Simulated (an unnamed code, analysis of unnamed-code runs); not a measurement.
# monolayer Ta3SBr7 with V_Ta (site 1), part 3 of 3

We look for the structure, spin, formation energy and gap states of neutral V_Ta (site 1) in monolayer Ta3SBr7. Model: a cell of 44 host atoms with 1 Ta taken out.

unnamed code; plane-wave PAW DFT, PBE; supercells relaxed in a periodic cell with vacuum, the primitive cell and the final single points with the Coulomb interaction cut along the normal.

So far, gap on the k-mesh (eV): step 4 (band edges against the vacuum level) 0.868.

## 6. Energies and states on the vacuum scale

Level of this step: plane-wave PAW DFT, PBE, Coulomb cut-off along the normal; single point of a defect in a monolayer on the structure relaxed with PBE (unnamed code).

Single points with the cut-off give energies without the images along the normal, and levels against the vacuum; the images in the plane remain.

The cell differs from the one that the last finished run ended in (c 17.000 → 34.000 Å).

The input, q0_M1.point.pbe/input.yaml:

```yaml
crystal:
  lattice:
    - [14.306939, -5.8e-07, 0.0]
    - [-7.153469, 12.39089527, 0.0]
    - [0.0, 0.0, 34.0]
  atoms:
    - { symbol: Ta, position: [0.5008045, 0.00031926, 0.49877558] }
    - { symbol: Ta, position: [0.00011369, 0.20047268, 0.50101707] }
[... 2 atom lines left out ...]
    - { symbol: Br, position: [0.40034515, 0.3010519, 0.46654856] }
[... 15 atom lines left out ...]
    - { symbol: Br, position: [0.4072316, 0.56570555, 0.44261183] }
[... 12 atom lines left out ...]
    - { symbol: Ta, position: [0.499167, 0.70391081, 0.49287855] }
    - { symbol: Ta, position: [0.70435725, 0.70390396, 0.49288596] }
    - { symbol: S, position: [0.56287786, 0.62610619, 0.53848894] }
[... 5 atom lines left out ...]
    - { symbol: Br, position: [0.65833201, 0.56579445, 0.44259746] }
    - { symbol: Br, position: [0.89861404, 0.54847882, 0.44847644] }
  periodic: [true, true, false]
basis:
  ecutwfc: 420
  xc_grid: 2
hamiltonian:
  xc: pbe
kpoints:
  mp_grid: { grid: [1, 1, 1] }
magnetization:
  spin_polarized: true
  initial_magnetization: 1
  spin_locking: { lock_magnetization: hard }
scf:
  occupations: { method: fixed }
  max_iter: 60
output:
  forces: true
  eigenvalues: true
  eigenstates: { localisation: true }
  populations: true
  band_densities: [{ bands: [v1, v1] }, { bands: [c1, c1] }]
  write_density: true
  write_potential: true
  volumetric_format: npy
checkpoint:
  write: "../q0_M1.point.pbe.run"
  compress: false
  write_wavefunctions: false
  write_every: 100000
```

Launch:

```bash
$ dft run input.yaml --threads 4 --pin off --max-ram 10362MiB --backend cpu --events-out ev --progress --plain --runs-dir out
```

Numbers of over 12 decimals in the logs are rounded to 6 here.

What it wrote:

```text
[...]
Crystal: 43 atoms, lattice volume = 6027.376 Å³
Basis set: ecut = 420 eV, 117755 PW (Γ), exchange–correlation on 192×192×480 points (8 copies of the dense FFT grid, shifted against one another)
Bands: 225, of which v1, the nominal top of the filled ones, is band 182 counted from 1 (181 counted from 0)
Symmetry: 1 space group operations
[...]
k-points: 1
[...]
Starting moments: Σ|m| = 1 μB on 43 of 43 sites
[...]
SCF iter   1: F=—  HF=-190837.778149 eV  |F-HF|=—  |Δ(HF+E_count)|=         —  Δρ=7.76e-3 (↑7.73e-3 ↓7.76e-3)  dr2=2.79e1  dr2_m=2.88e-2  M=1.000 μB ∫|m|=1.015 μB  β_m=0.30  ethr=3.10e-3  ⟨swp⟩=7.0  Hψ=2122  notcnv=0  defer=80
[...]
SCF iter  25: F=-190830.971656 eV  HF=-190830.971656 eV  |F-HF|=1.83e-9  |Δ(HF+E_count)|=  3.78e-10  Δρ=9.40e-8 (↑7.02e-8 ↓9.40e-8)  dr2=2.15e-9  dr2_m=2.67e-10  M=1.000 μB ∫|m|=1.208 μB  ethr=2.16e-12  ⟨swp⟩=9.0  Hψ=2623  notcnv=0
SCF 1 converged in 25 iterations: F = -190830.971656 eV  dr2 = 2.15e-9
[...]
WARN: The output density's exchange-correlation potential varies sharply where the density is thin. Do not read a vacuum level from v_tot or v_xc, or from such a field of the output density. [...]
SCF converged after 25 iterations
[...]
Magnetization: 1.0000 μB (182.0000 up, 181.0000 down)
Absolute magnetization: 1.2081 μB (∫|ρ↑−ρ↓|, with the PAW one-centre terms)
[...]
Per-site moments (μB) at R_I (Å): [(0.106008, 0.987764), (0.020842, 1.003663), (0.081348, 1.000328), [... 40 left out ...]
Free energy (F): -190830.971656 eV
[...]
Internal energy: -190830.971656 eV  (E = F + TS)
E sigma→0 (E₀):  -190830.971656 eV
Fermi energy:    -5.021350 (↑ -5.084836, ↓ -5.021350) eV
[...]
--- Forces (eV/Å), atoms counted from 1 ---
  atom   1  Ta    -0.00115910    -0.00573761     0.02568401
  atom   2  Ta    -0.00208171    -0.00945156     0.01823065
  [... 2 atoms left out ...]
  atom   5  Br    -0.00000142    -0.00141999    -0.00981102
  [... 3 atoms left out ...]
  atom   9  Br    -0.00378533    -0.02177795    -0.01586875
  [... 6 atoms left out ...]
  atom  16  Br    -0.00072817     0.00614698    -0.00956332
  [... 4 atoms left out ...]
  atom  21  Br     0.00582699    -0.00340660    -0.01773211
  [... 7 atoms left out ...]
  atom  29  Br     0.00220508    -0.02270614    -0.01613587
  [... 4 atoms left out ...]
  atom  34  Ta     0.01939787     0.00364841     0.03892624
  atom  35  Ta    -0.01351229     0.00688871     0.03593201
  atom  36  S     -0.00267990     0.02362668    -0.02651798
  [... 1 atom left out ...]
  atom  38  Br    -0.00039631     0.00779165    -0.01070378
  [... 3 atoms left out ...]
  atom  42  Br    -0.00944234    -0.00386590    -0.01723727
  [... 1 atom left out ...]
  max |Σ_I F_I| component: 6.72e-6 eV/Å
--- Band table (eV) ---
[...]
° read free of the cell's end (the report's vacuum.weakly_bound_levels)
--- Löwdin populations: 43 sites ---
  site symbol       q [e]    m [muB]
     0     Ta     12.4989     0.2006
     1     Ta     12.5055     0.0402
  [... 2 atoms left out ...]
     4     Br      7.2509     0.0359
  [... 3 atoms left out ...]
     8     Br      7.1899     0.0255
  [... 6 atoms left out ...]
    15     Br      7.1426     0.0015
  [... 4 atoms left out ...]
    20     Br      7.1347     0.0006
  [... 7 atoms left out ...]
    28     Br      7.1904     0.0254
  [... 4 atoms left out ...]
    33     Ta     12.3335     0.0128
    34     Ta     12.3334     0.0129
    35      S      6.1380    -0.0016
  [... 1 atom left out ...]
    37     Br      7.1427     0.0015
  [... 3 atoms left out ...]
    41     Br      7.1348     0.0006
  [... 1 atom left out ...]
  spilling = 0.005808 (of n_electrons = 363.000000)
--- Band densities, each state counted as filled ---
  window                                       electrons  max residual (eV)  cut levels
  bands: [v1, v1]                    1.000000 + 1.000000             2.1e-4           0
  bands: [c1, c1]                    1.000000 + 1.000000             1.9e-4           0
```

Run time: 4.5 min. Hardware: 4 threads of Arm Neoverse V1, shared host; peak memory 7.6 GiB.

With the cut-off the largest force on the relaxed structure is 0.046 eV/Å, more than the relaxation left: the change of boundary conditions moves the minimum a little.

From eigenstates.tsv, first k-point; energies on the run's zero. The participation number counts the atoms that a state is spread over, of 43; bands count from 0.

```
spin  band  energy (eV)  occupation  participation  largest share on  share
down   175       -5.578        1.00            4.3              Ta34   0.32
down   176       -5.393        1.00           14.3               Ta2   0.12
down   177       -5.319        1.00            7.0              Ta13   0.24
down   178       -5.290        1.00           10.3              Ta33   0.21
down   179       -5.275        1.00           12.7              Ta24   0.15
down   180       -5.021        1.00           13.0               Ta1   0.12
down   181       -4.884        0.00           15.6              Ta22   0.11
down   182       -4.633        0.00            6.5              Ta35   0.26
down   183       -4.339        0.00            9.1              Ta34   0.22
down   184       -4.316        0.00            9.0              Ta13   0.18
down   185       -4.181        0.00           15.4              Ta22   0.13
  up   176       -5.433        1.00           12.7               Ta2   0.14
  up   177       -5.350        1.00            9.5              Ta13   0.20
  up   178       -5.317        1.00           15.3               Ta2   0.12
  up   179       -5.303        1.00            7.7              Ta33   0.25
  up   180       -5.211        1.00           13.2              Ta22   0.13
  up   181       -5.085        1.00           15.1               Ta1   0.12
  up   182       -4.663        0.00            5.6              Ta35   0.28
  up   183       -4.391        0.00           14.3              Ta34   0.14
  up   184       -4.343        0.00           14.6              Ta33   0.13
  up   185       -4.244        0.00           17.7              Ta13   0.10
  up   186       -4.206        0.00           11.2              Ta34   0.19
```

Under PBE at the zone centre alone, the highest filled state is spin down, spread over 13 of 43 atoms, and the lowest empty one, 0.14 eV above it, is spin down, spread over 16 of 43 atoms.

Löwdin populations of the atoms near the centre, and their excess over far atoms of the same element, which can also hold differences between inequivalent host sites (the log counts sites from 0):

```
atom  distance from the centre (Å)  electrons  excess
 S36                          2.05      6.138   0.024
 Br5                          2.70      7.251   0.140
Br42                          2.77      7.135   0.024
Br21                          2.77      7.135   0.024
Ta35                          2.94     12.333  -0.169
Ta34                          2.94     12.333  -0.169
Br29                          3.12      7.190   0.079
 Br9                          3.12      7.190   0.079
```

The largest moments in the atoms' spheres: Ta22 0.11, Ta1 0.11, Ta3 0.08, Ta23 0.08, Br5 0.02, Ta2 0.02 μB.

Spin density in the cb plane at fractional x = 0.500, through the centre, with atoms of Ta within 0.45 Å of it.

Ten even steps from '0' (-0.003 e/Å³) to '9' (0.062 e/Å³), each cell a mean:
```
00000000000000000000147221100000000000000000
00000000000000000000146300000000000000000000
00000000000000000000011000000000000000000000
00000000000000000000000000000000000000000000
00000000000000000000000000000000000000000000
00000000000000000000000000000000000000000000
00000000000000000000000000000000000000000000
00000000000000000000000000000000000000000000
00000000000000000000000000000000000000000000
00000000000000000000000000000000000000000000
00000000000000000000000000000000000000000000
00000000000000000000000000000000000000000000
00000000000000000000000000000000000000000000
00000000000000000000000000000000000000000000
00000000000000000000000000000000000000000000
00000000000000000000000000000000000000000000
00000000000000000000001100000000000000000000
00000000000000000000013630000000000000000000
00000000000000000000122211100000000000000000
00000000000000000000112421110000000000000000
00000000000000000000015840000000000000000000
00000000000000000000026631000000000000000000
00000000000000000000029930000000000000000000
00000000000000000001323321100000000000000000
```
Columns run along c (16.0 Å, from fractional 0.26 to 0.74 of the cell), rows up along b (14.3 Å). Atoms in or near the plane, at fractional coordinates: Ta at (0.50, 0.00), Ta at (0.51, 0.21), Ta at (0.49, 0.70).

Electrostatic potential energy in the cb plane at fractional x = 0.500, through the centre, with atoms of Ta within 0.45 Å of it. With pseudopotentials it is smooth inside the atoms' cores, unlike the true potential.

Ten even steps from '0' (-31 eV) to '9' (1 eV), each cell a mean:
```
99999999999999999986100004799999999999999999
99999999999999999988643357899999999999999999
99999999999999999888888776678999999999999999
99999999999999999888888864258999999999999999
99999999999999999988877776678999999999999999
99999999999999999986311257899999999999999999
99999999999999999873000016899999999999999999
99999999999999999873000026899999999999999999
99999999999999998876422466678999999999999999
99999999999999998888888874257999999999999999
99999999999999999999999987678999999999999999
99999999999999999999999999999999999999999999
99999999999999999999999999999999999999999999
99999999999999999999999999999999999999999999
99999999999999999999999999888999999999999999
99999999999999999988899998634799999999999999
99999999999999999998887777645799999999999999
99999999999999999998741114788999999999999999
99999999999999999987400000589999999999999999
99999999999999999987500001689999999999999999
99999999999999999888763346777899999999999999
99999999999999999888877777534799999999999999
99999999999999999887421136766899999999999999
99999999999999999985100003789999999999999999
```
Columns run along c (16.0 Å, from fractional 0.26 to 0.74 of the cell; values clipped at the 3rd and 97th percentile), rows up along b (14.3 Å). Atoms in or near the plane, at fractional coordinates: Ta at (0.50, 0.00), Ta at (0.51, 0.21), Ta at (0.49, 0.70).

Valence density in the cb plane at fractional x = 0.500, through the centre, with atoms of Ta within 0.45 Å of it. It is the smooth field of the valence electrons, not physical close to the nuclei.

Ten steps, logarithmic in the rise over the least value, from '0' (0.0 e/Å³) to '9' (4.2 e/Å³), each cell a mean:
```
00000000000000001224799985321100000000000000
00000000000000001223456654321100000000000000
00000000000000012333333445543200000000000000
00000000000000012333323456654210000000000000
00000000000000011233333455543210000000000000
00000000000000001234677644321100000000000000
00000000000000011236999973211000000000000000
00000000000000122345899974321100000000000000
00000000000000134444566655543210000000000000
00000000000001234443323456654210000000000000
00000000000000122332112345553210000000000000
00000000000000011111000112221100000000000000
00000000000000000110000000110000000000000000
00000000000000000111110001121100000000000000
00000000000000001233321123444321000000000000
00000000000000001234432234566531000000000000
00000000000000001233333345666531000000000000
00000000000000001123357875444321000000000000
00000000000000001123589998432100000000000000
00000000000000011223479997533210000000000000
00000000000000012334446665555321000000000000
00000000000000013344444445666531000000000000
00000000000000012334578765555421000000000000
00000000000000001234799986433210000000000000
```
Columns run along c (16.0 Å, from fractional 0.26 to 0.74 of the cell), rows up along b (14.3 Å). Atoms in or near the plane, at fractional coordinates: Ta at (0.50, 0.00), Ta at (0.51, 0.21), Ta at (0.49, 0.70).

Formation energy from total energies, with Ta (bcc) as references:

```
total moment (μB)  formation energy (eV)
                1                   1.74
```

## 7. What came out

| Quantity | Value |
| --- | --- |
| valence top of the perfect sheet below vacuum | 5.12 eV |
| gap of the perfect sheet (PBE) | 0.87 eV |
| largest displacement, common shift taken out | 0.48 Å |
| atoms nearest to the centre | S 2.05, Br 2.70, Br 2.77, Br 2.77, Ta 2.94, Ta 2.94 Å |
| formation energy, elements as references (PBE) | 1.74 eV |
| moment of the lowest state among those obtained | 1 μB |

Under PBE the neutral defect costs 1.74 eV against the perfect sheet and the elements' reference phases, with the moment held at 1 μB, the only one obtained. Not obtained: single point, charge 0, HSE06 at 1 μB (time limit). Limits: the images lie 14.3 Å apart in the plane; semilocal functionals make the gap too small and spread bound carriers; Kohn–Sham levels are not transition levels, and excitons, strong in sheets, are left out; spin–orbit coupling, which matters for the heavy atoms here, is left out; a free-standing sheet, no substrate.

[Logs are printed without paths, hosts, clocks, repeated set-up lines and the standing remarks that a program may print on its own settings, such as how far it seeks lower states.]

[Hosts, paths, dates, database ids (printed as entryN), source tags and the programs' standing remarks are cut or masked in the printed files.]

[Maps of the electrostatic potential energy from the unnamed code leave out the sawtooth potential of an applied field or a dipole correction, so their vacuum need not be flat.]
